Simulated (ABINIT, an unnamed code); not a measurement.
# BP (F-43m): response to strain, field and displacements, part 2 of 4

Aim: elastic and dielectric response of BP (F-43m).

ABINIT 10.8.3; DFT LDA, scalar-relativistic, plane waves, PseudoDojo norm-conserving pseudopotentials.

So far. Step 3 (Relaxing the cell and atoms): The volume changes by -3.3 % in this run and stands -3.3 % from the first cell. The relaxed cell has a = 4.487 Å (conventional setting).

### 6. Linear response at Γ

The derivative of the wavefunctions by k comes first, since the response to a field is built on it; then the field and the displacements that symmetry doesn't supply are solved at q = 0. Strain perturbations add the elastic and piezoelectric tensors.

It reads the wavefunctions written in step 4.

Contents of dfpt_gamma.abi:

```
ndtset 2

# common to the responses
getwfk_filepath "gso_WFK"
kptopt 2
nqpt 1
qpt 0.0 0.0 0.0
asr 0
chneut 0

# d/dk
rfelfd1 2
rfdir1 1 1 1
iscf1 -3
tolwfr1 1.0d-20

# displacements, field, strain
rfphon2 1
rfatpol2 1 2
rfdir2 1 1 1
rfelfd2 3
getddk2 1
rfstrs2 3
tolvrs2 1.0d-10
prtwf2 0

# basis, mesh and filling
ecut 42.0
ecutsm 3.0
ngkpt 8 8 8
nshiftk 4
shiftk 
    0.5 0.5 0.5
    0.5 0.0 0.0
    0.0 0.5 0.0
    0.0 0.0 0.5
istwfk *1
occopt 1
nband 4
nstep 100
diemac 9.0
prtebands 0
prtgsr 0
useylm 1

# cell and atoms
acell 5.995999681 5.995999681 5.995999681
rprim 
    -0.7071067812 0.0 0.7071067812
    0.0 0.7071067812 0.7071067812
    -0.7071067812 0.7071067812 0.0
ntypat 2
znucl 5 15
natom 2
typat 1 2
xred 
    0.0 0.0 0.0
    0.25 0.25 0.25
pp_dirpath "./pseudo"
pseudos "B.upf, P.upf"
```

The run is started by

```console
$ OMP_NUM_THREADS=1 mpirun -n 4 abinit dfpt_gamma.abi > dfpt_gamma.log
```

Numbers of over 12 decimals in the logs are rounded to 6 here.

dfpt_gamma.abo, the main output file:

```text
[banners, grids, parts of the stress and lines that vanish by symmetry left out]
- input  file    -> dfpt_gamma.abi
- output file    -> dfpt_gamma.abo
- root for input  files -> dfpt_gammai
[...]
DATASET    1 : space group F-4 3 m (#216); Bravais cF (face-center cubic)
[...]
nfft =       46656          nkpt =        1024
[...]
DATASET    2 : space group F-4 3 m (#216); Bravais cF (face-center cubic)
[...]
nfft =       46656          nkpt =        1024
[...]
== DATASET  1 ==================================================================
[...]
cutoff_energies: {ecut:  42.0, pawecutdg:  -1.0, }
[...]
- 15.00000   5.00000  180309                  znucl, zion, pspdat
[...]
Perturbation : derivative vs k along direction   1
[...]
-ETOT  1  -12.675018101127     -1.268E+01 1.882E+00 0.000E+00
 ETOT  2  -12.711901497943     -3.688E-02 1.291E-02 0.000E+00
 ETOT  3  -12.712139526647     -2.380E-04 8.771E-05 0.000E+00
 ETOT  4  -12.712141989992     -2.463E-06 2.085E-06 0.000E+00
 ETOT  5  -12.712142022759     -3.277E-08 3.049E-08 0.000E+00
[...]
At SCF step   13   max residual=  9.99E-21 < tolwfr=  1.00E-20 =>converged.
[...]
Perturbation : derivative vs k along direction   2
[...]
-ETOT  1  -12.675018100981     -1.268E+01 1.882E+00 0.000E+00
[...]
At SCF step   13   max residual=  9.99E-21 < tolwfr=  1.00E-20 =>converged.
[...]
Perturbation : derivative vs k along direction   3
[...]
-ETOT  1  -12.675018100836     -1.268E+01 1.882E+00 0.000E+00
[...]
At SCF step   13   max residual=  9.99E-21 < tolwfr=  1.00E-20 =>converged.
[...]
1        1       2.3912130777    0.0000000000
     1        2      -1.1956065389    0.0000000000
     1        3      -1.1956065389   -0.0000000000
     2        1      -1.1956065389    0.0000000000
     2        2       2.3912130777    0.0000000000
     2        3       1.1956065389    0.0000000000
     3        1      -1.1956065389   -0.0000000000
     3        2       1.1956065389    0.0000000000
     3        3       2.3912130777    0.0000000000
[...]
== DATASET  2 ==================================================================
[...]
cutoff_energies: {ecut:  42.0, pawecutdg:  -1.0, }
[...]
Perturbation : displacement of atom   1   along direction   1
[...]
-ETOT  1   8.157787     -2.238E+02 7.844E-01 2.550E+03
[...]
At SCF step    9       vres2   =  8.02E-12 < tolvrs=  1.00E-10 =>converged.
[...]
Perturbation : displacement of atom   2   along direction   1
[...]
-ETOT  1   7.494387     -1.173E+02 8.789E-01 2.170E+02
[...]
At SCF step    9       vres2   =  2.53E-13 < tolvrs=  1.00E-10 =>converged.
[...]
Perturbation : homogeneous electric field along direction   1
[...]
-ETOT  1  -158.42426830800     -1.584E+02 1.963E+01 1.476E+04
[...]
At SCF step    9       vres2   =  7.69E-12 < tolvrs=  1.00E-10 =>converged.
[...]
-ETOT  1   2.272965     -5.395E+00 2.644E+00 1.723E+03
[...]
At SCF step    9       vres2   =  1.33E-12 < tolvrs=  1.00E-10 =>converged.
[...]
-ETOT  1   2.272881     -5.396E+00 2.644E+00 1.722E+03
[...]
-ETOT  1   2.273073     -5.395E+00 2.644E+00 1.723E+03
[...]
-ETOT  1   1.718132     -4.533E+00 5.943E-01 2.858E+03
[...]
-ETOT  1   1.718080     -4.533E+00 5.943E-01 2.858E+03
[...]
At SCF step    8       vres2   =  3.85E-12 < tolvrs=  1.00E-10 =>converged.
[...]
-ETOT  1   1.718190     -4.533E+00 5.943E-01 2.858E+03
[...]
ETOT  7   1.135555     -7.704E-11 1.338E-11 1.104E-09
 ETOT  8   1.135555     -7.292E-13 3.638E-13 3.771E-12
 At SCF step    8       vres2   =  3.77E-12 < tolvrs=  1.00E-10 =>converged.
[...]
Dielectric tensor, in cartesian coordinates,
[...]
1    4   1    4         9.1351424678        -0.0000000000
   1    4   2    4         0.0000000000        -0.0000000000
   1    4   3    4         0.0000000000        -0.0000000000
   2    4   1    4         0.0000000000        -0.0000000000
   2    4   2    4         9.1351424678        -0.0000000000
   2    4   3    4        -0.0000000000        -0.0000000000
   3    4   1    4         0.0000000000        -0.0000000000
   3    4   2    4        -0.0000000000        -0.0000000000
   3    4   3    4         9.1351424678        -0.0000000000
  Effective charges, in cartesian coordinates,
[...]
1    1   1    4        -0.6431255585         0.0000000000
   2    1   1    4         0.0000000000         0.0000000000
   3    1   1    4        -0.0000000000         0.0000000000
   1    2   1    4         0.6432567849         0.0000000000
   2    2   1    4        -0.0000000000         0.0000000000
[...]
Effective charges, in cartesian coordinates,
[...]
Rigid-atom elastic tensor , in cartesian coordinates,
[...]
Rigid-atom proper piezoelectric tensor, in cartesian coordinates,
[...]
2    4   2    6        -0.0013347260         0.0000000000
   2    4   3    6         0.0000000000         0.0000000000
   3    4   1    5         0.0000000000         0.0000000000
   3    4   2    5         0.0000000000         0.0000000000
   3    4   3    5         0.0000000000         0.0000000000
   3    4   1    6         0.0000000000         0.0000000000
   3    4   2    6         0.0000000000         0.0000000000
   3    4   3    6        -0.0013347260         0.0000000000
  Phonon wavevector (reduced coordinates) :  0.00000  0.00000  0.00000
 Phonon energies in Hartree :
[...]
Phonon frequencies in cm-1    :
-  1.913709E-01  1.913712E-01  1.913719E-01  8.210616E+02  8.210616E+02
-  8.210616E+02
  Phonon at Gamma, with non-analyticity in the
[...]
Phonon energies in Hartree :
[...]
Phonon frequencies in cm-1    :
-  1.913709E-01  1.913712E-01  1.916238E-01  8.210616E+02  8.210616E+02
-  8.285236E+02
  Phonon at Gamma, with non-analyticity in the
[...]
Phonon energies in Hartree :
[...]
Phonon frequencies in cm-1    :
-  1.913709E-01  1.913719E-01  1.916231E-01  8.210616E+02  8.210616E+02
-  8.285236E+02
  Phonon at Gamma, with non-analyticity in the
[...]
Phonon energies in Hartree :
[...]
Phonon frequencies in cm-1    :
-  1.913712E-01  1.913719E-01  1.916229E-01  8.210616E+02  8.210616E+02
-  8.285236E+02
[...]
fcart2     0.0000000000E+00  0.0000000000E+00  0.0000000000E+00
           strten2     0.0000000000E+00  0.0000000000E+00  0.0000000000E+00
================================================================================
```

Numbers from this step:

```
miss of the charge sum rule                                       : 1.31e-4 e
largest acoustic frequency at the zone centre before the sum rule : 0.19 cm⁻¹
highest optical zone-centre mode (no LO-TO term)                  : 821.1 cm⁻¹
lowest optical zone-centre mode                                   : 821.1 cm⁻¹
mean high-frequency dielectric constant                           : 9.135
largest Born charge in size (third of the trace)                  : 0.6433 e
```

Born charge (rows field, columns displacement), before the sum rule (e), principal values of the symmetric part by kind of site:

| atom | atoms with these values | low | middle | high | mean |
| --- | --- | --- | --- | --- | --- |
| B1 | 1 | -0.6431 | -0.6431 | -0.6431 | -0.6431 |
| P2 | 1 | 0.6433 | 0.6433 | 0.6433 | 0.6433 |

In full for P2:

```
0.6433 0.0000 0.0000
0.0000 0.6433 0.0000
0.0000 0.0000 0.6433
```

High-frequency dielectric tensor:

```
9.14 0.00 0.00
0.00 9.14 0.00
0.00 0.00 9.14
```

The acoustic modes at Γ come out as far as 0.2 cm⁻¹ from zero, where they should vanish, a small numerical error; the Born charges miss their sum rule by 1.3e-4 e, which is good.

### 7. Modes with the sum rule

anaddb reads the merged derivatives, imposes the acoustic sum rule and charge neutrality, and adds the LO-TO term along chosen directions. Relaxed-ion constants follow from the clamped ones, the internal strain and the force constants.

Contents of anaddb.abi:

```
ddb_filepath "gamma_DDB"
output_file "anaddb.abo"
outdata_prefix "anaddb"
asr 1
chneut 1
enunit 2
eivec 1
nph1l 1
qph1l 0.0 0.0 0.0 1.0
dieflag 3
nph2l 3
qph2l 
    1.0 0.0 0.0 0.0
    0.0 0.0 1.0 0.0
    1.0 1.0 1.0 0.0
elaflag 3
instrflag 1
piezoflag 3
```

Contents of mrgddb.in:

```
gamma_DDB
merged
2
dfpt_gammao_DS2_DDB
gso_DDB
```

The run is started by

```console
$ mrgddb < mrgddb.in > mrgddb.log
$ OMP_NUM_THREADS=1 anaddb anaddb.abi > anaddb.log
```

anaddb.abo, the main output file:

```text
[banners, grids, parts of the stress and lines that vanish by symmetry left out]
-outvars_anaddb: echo values of input variables ----------------------

 Flags :
[...]
Dielectric Tensor and Effective Charges
[...]
Effective charge tensors after
[...]
Phonon wavevector (reduced coordinates) :  0.00000  0.00000  0.00000
 Phonon energies in Hartree :
[...]
Phonon energies in meV     :
-  0.000000E+00  0.000000E+00  0.000000E+00  1.017987E+02  1.017987E+02
-  1.017987E+02
 Phonon frequencies in cm-1    :
-  0.000000E+00  0.000000E+00  0.000000E+00  8.210616E+02  8.210616E+02
-  8.210616E+02
 Phonon frequencies in Thz     :
-  0.000000E+00  0.000000E+00  0.000000E+00  2.461481E+01  2.461481E+01
-  2.461481E+01
 Phonon energies in Kelvin  :
-  0.000000E+00  0.000000E+00  0.000000E+00  1.181324E+03  1.181324E+03
-  1.181324E+03
[...]
-  1  0.00000000E+00 -1.57315590E-06 -3.62335545E-03
-     0.00000000E+00  0.00000000E+00  0.00000000E+00
-  2  0.00000000E+00 -1.57315591E-06 -3.62335547E-03
-     0.00000000E+00  0.00000000E+00  0.00000000E+00
[...]
-  1  7.28436220E-07 -3.62335537E-03  1.57315591E-06
-     0.00000000E+00  0.00000000E+00  0.00000000E+00
-  2  7.28436224E-07 -3.62335539E-03  1.57315592E-06
-     0.00000000E+00  0.00000000E+00  0.00000000E+00
[...]
-  1  3.62335572E-03  7.28436255E-07  0.00000000E+00
-     0.00000000E+00  0.00000000E+00  0.00000000E+00
-  2  3.62335574E-03  7.28436259E-07  0.00000000E+00
-     0.00000000E+00  0.00000000E+00  0.00000000E+00
[...]
-  1  6.02628616E-07 -6.04359039E-07 -6.13302908E-03
-     0.00000000E+00  0.00000000E+00  0.00000000E+00
-  2 -2.10339898E-07  2.10943880E-07  2.14065624E-03
-     0.00000000E+00  0.00000000E+00  0.00000000E+00
[...]
-  1  1.13818006E-06 -6.13302900E-03  6.04470868E-07
-     0.00000000E+00  0.00000000E+00  0.00000000E+00
-  2 -3.97267358E-07  2.14065622E-03 -2.10982913E-07
-     0.00000000E+00  0.00000000E+00  0.00000000E+00
[...]
-  1  6.13302900E-03  1.13823945E-06  6.02516445E-07
-     0.00000000E+00  0.00000000E+00  0.00000000E+00
-  2 -2.14065622E-03 -3.97288085E-07 -2.10300746E-07
-     0.00000000E+00  0.00000000E+00  0.00000000E+00
[...]
-     1          0.000000    -0.000000    -0.000000     0.000000
-     2          0.000000    -0.000000     0.000000     0.000000
-     3          0.000000     0.000000     0.000000     0.000000
-     4         -0.000080     0.000081     0.819221     0.819221
-     5         -0.000152     0.819221    -0.000081     0.819221
-     6         -0.819221    -0.000152    -0.000080     0.819221
[...]
-   1     Real    0.0000E+00  0.0000E+00  0.0000E+00  0.0000E+00  0.0000E+00  0.0000E+00  0.0000E+00
[...]
-   2     Real    0.0000E+00  0.0000E+00  0.0000E+00  0.0000E+00  0.0000E+00  0.0000E+00  0.0000E+00
[...]
-   3     Real    0.0000E+00  0.0000E+00  0.0000E+00  0.0000E+00  0.0000E+00  0.0000E+00  0.0000E+00
[...]
-   4     Real    2.7342E-13  2.7499E-13  2.8319E-05 -2.7420E-13 -2.7826E-09  2.7906E-09  2.8319E-05
[...]
-   5     Real    9.7533E-13  2.8319E-05  2.7509E-13 -5.2555E-09  5.1798E-13 -2.7911E-09  2.8319E-05
[...]
-   6     Real    2.8319E-05  9.7543E-13  2.7332E-13  5.2558E-09  2.7821E-09  5.1633E-13  2.8319E-05
[...]
Phonon at Gamma, with non-analyticity in the
[...]
Phonon energies in Hartree :
[...]
Phonon energies in meV     :
-  0.000000E+00  0.000000E+00  0.000000E+00  1.017987E+02  1.017987E+02
-  1.027239E+02
 Phonon frequencies in cm-1    :
-  0.000000E+00  0.000000E+00  0.000000E+00  8.210616E+02  8.210616E+02
-  8.285243E+02
 Phonon frequencies in Thz     :
-  0.000000E+00  0.000000E+00  0.000000E+00  2.461481E+01  2.461481E+01
-  2.483853E+01
 Phonon energies in Kelvin  :
-  0.000000E+00  0.000000E+00  0.000000E+00  1.181324E+03  1.181324E+03
-  1.192062E+03
[...]
-  1  0.00000000E+00  1.56981391E-06  3.62335545E-03
-     0.00000000E+00  0.00000000E+00  0.00000000E+00
-  2  0.00000000E+00  1.56981392E-06  3.62335547E-03
-     0.00000000E+00  0.00000000E+00  0.00000000E+00
[...]
Phonon at Gamma, with non-analyticity in the
[...]
Phonon energies in Hartree :
[...]
Phonon energies in meV     :
-  0.000000E+00  0.000000E+00  0.000000E+00  1.017987E+02  1.017987E+02
-  1.027239E+02
 Phonon frequencies in cm-1    :
-  0.000000E+00  0.000000E+00  0.000000E+00  8.210616E+02  8.210616E+02
-  8.285243E+02
 Phonon frequencies in Thz     :
-  0.000000E+00  0.000000E+00  0.000000E+00  2.461481E+01  2.461481E+01
-  2.483853E+01
 Phonon energies in Kelvin  :
-  0.000000E+00  0.000000E+00  0.000000E+00  1.181324E+03  1.181324E+03
-  1.192062E+03
[...]
Phonon at Gamma, with non-analyticity in the
[...]
Phonon energies in Hartree :
[...]
Phonon energies in meV     :
-  0.000000E+00  0.000000E+00  0.000000E+00  1.017987E+02  1.017987E+02
-  1.027239E+02
 Phonon frequencies in cm-1    :
-  0.000000E+00  0.000000E+00  0.000000E+00  8.210616E+02  8.210616E+02
-  8.285243E+02
 Phonon frequencies in Thz     :
-  0.000000E+00  0.000000E+00  0.000000E+00  2.461481E+01  2.461481E+01
-  2.483853E+01
 Phonon energies in Kelvin  :
-  0.000000E+00  0.000000E+00  0.000000E+00  1.181324E+03  1.181324E+03
-  1.192062E+03
[...]
-  1  0.00000000E+00 -3.62335562E-03 -1.08001240E-06
-     0.00000000E+00  0.00000000E+00  0.00000000E+00
-  2  0.00000000E+00 -3.62335564E-03 -1.08001229E-06
-     0.00000000E+00  0.00000000E+00  0.00000000E+00
[...]
-  1  3.62335579E-03  0.00000000E+00  0.00000000E+00
-     0.00000000E+00  0.00000000E+00  0.00000000E+00
-  2  3.62335581E-03  0.00000000E+00  0.00000000E+00
-     0.00000000E+00  0.00000000E+00  0.00000000E+00
[...]
-  1  1.15170237E-03  3.64460014E-03 -4.79630252E-03
-     0.00000000E+00  0.00000000E+00  0.00000000E+00
-  2 -4.01987150E-04 -1.27210159E-03  1.67408874E-03
-     0.00000000E+00  0.00000000E+00  0.00000000E+00
[...]
-  1  4.87335742E-03 -3.43408223E-03 -1.43927520E-03
-     0.00000000E+00  0.00000000E+00  0.00000000E+00
-  2 -1.70098378E-03  1.19862297E-03  5.02360807E-04
-     0.00000000E+00  0.00000000E+00  0.00000000E+00
[...]
Direction                     Dielectric constant
[...]
Elastic Tensor (clamped ion) (unit:10^2GP):
[...]
Elastic Tensor (relaxed ion) (unit:10^2GP):
[...]
Calculation of the tensor related to piezoelectric effetc
[...]
Proper piezoelectric constants (clamped ion) (unit:c/m^2)
[...]
Proper piezoelectric constants (relaxed ion) (unit:c/m^2)
[...]
-0.00000000      0.11058124     -0.00000000
      0.00000000     -0.00000000      0.11058124
-
```

Read from the output:

```
mean static dielectric constant      : 9.302
highest mode moved by the LO-TO term : 828.5 cm⁻¹
```

No LO-TO term; unit eigenvectors of the mass-weighted matrix, from anaddb's displacements. The modes at Γ (shares of kinetic energy by element, %):

| mode | frequency (cm⁻¹) | symmetry | B % | P % |
| --- | --- | --- | --- | --- |
| 1 | 0.0 | acoustic | 26 | 74 |
| 2 | 0.0 | acoustic | 26 | 74 |
| 3 | 0.0 | acoustic | 26 | 74 |
| 4 | 821.1 | T2 | 74 | 26 |
| 5 | 821.1 | T2 | 74 | 26 |
| 6 | 821.1 | T2 | 74 | 26 |

Displacements in mode 4 (821.1 cm⁻¹), the largest set to 1:
```
B1   0.00  0.00 -1.00
P2   0.00  0.00  0.35
```

Trace of the oscillator strength, degenerate modes summed. Lines of the infrared spectrum (strongest = 100):

| position (cm⁻¹) | lines merged | IR intensity, relative |
| --- | --- | --- |
| 821 | 3 | 100 |

Static dielectric tensor (ions relaxed, fixed cell):

```
9.30 0.00 0.00
0.00 9.30 0.00
0.00 0.00 9.30
```

C, clamped ions (GPa):

```
358.5  82.8  82.8   0.0   0.0   0.0
 82.8 358.5  82.8   0.0   0.0   0.0
 82.8  82.8 358.5   0.0   0.0   0.0
  0.0   0.0   0.0 219.2   0.0   0.0
  0.0   0.0   0.0   0.0 219.2   0.0
  0.0   0.0   0.0   0.0   0.0 219.2
```

C, relaxed ions (GPa):

```
358.5  82.8  82.8   0.0   0.0   0.0
 82.8 358.5  82.8   0.0   0.0   0.0
 82.8  82.8 358.5   0.0   0.0   0.0
  0.0   0.0   0.0 195.5   0.0   0.0
  0.0   0.0   0.0   0.0 195.5   0.0
  0.0   0.0   0.0   0.0   0.0 195.5
```

Piezoelectric e, clamped ions (C/m²). Tensor:

| field along | xx | yy | zz | yz | xz | xy |
| --- | --- | --- | --- | --- | --- | --- |
| x | 0 | 0 | 0 | -0.0764 | 0 | 0 |
| y | 0 | 0 | 0 | 0 | -0.0764 | 0 |
| z | 0 | 0 | 0 | 0 | 0 | -0.0764 |

Piezoelectric e, relaxed ions (C/m²). Tensor:

| field along | xx | yy | zz | yz | xz | xy |
| --- | --- | --- | --- | --- | --- | --- |
| x | 0 | 0 | 0 | 0.1106 | 0 | 0 |
| y | 0 | 0 | 0 | 0 | 0.1106 | 0 |
| z | 0 | 0 | 0 | 0 | 0 | 0.1106 |

The rule moves no optical mode by more than 0.1 cm⁻¹.

[end of part 2 of 4]

[Host names and launcher messages were left out of these logs when they were recorded.]

[Logs are printed without paths, hosts, clocks, repeated set-up lines and the standing remarks that a program may print on its own settings, such as how far it seeks lower states.]

[Hosts, paths, dates, database ids (printed as entryN), source tags and the programs' standing remarks are cut or masked in the printed files.]
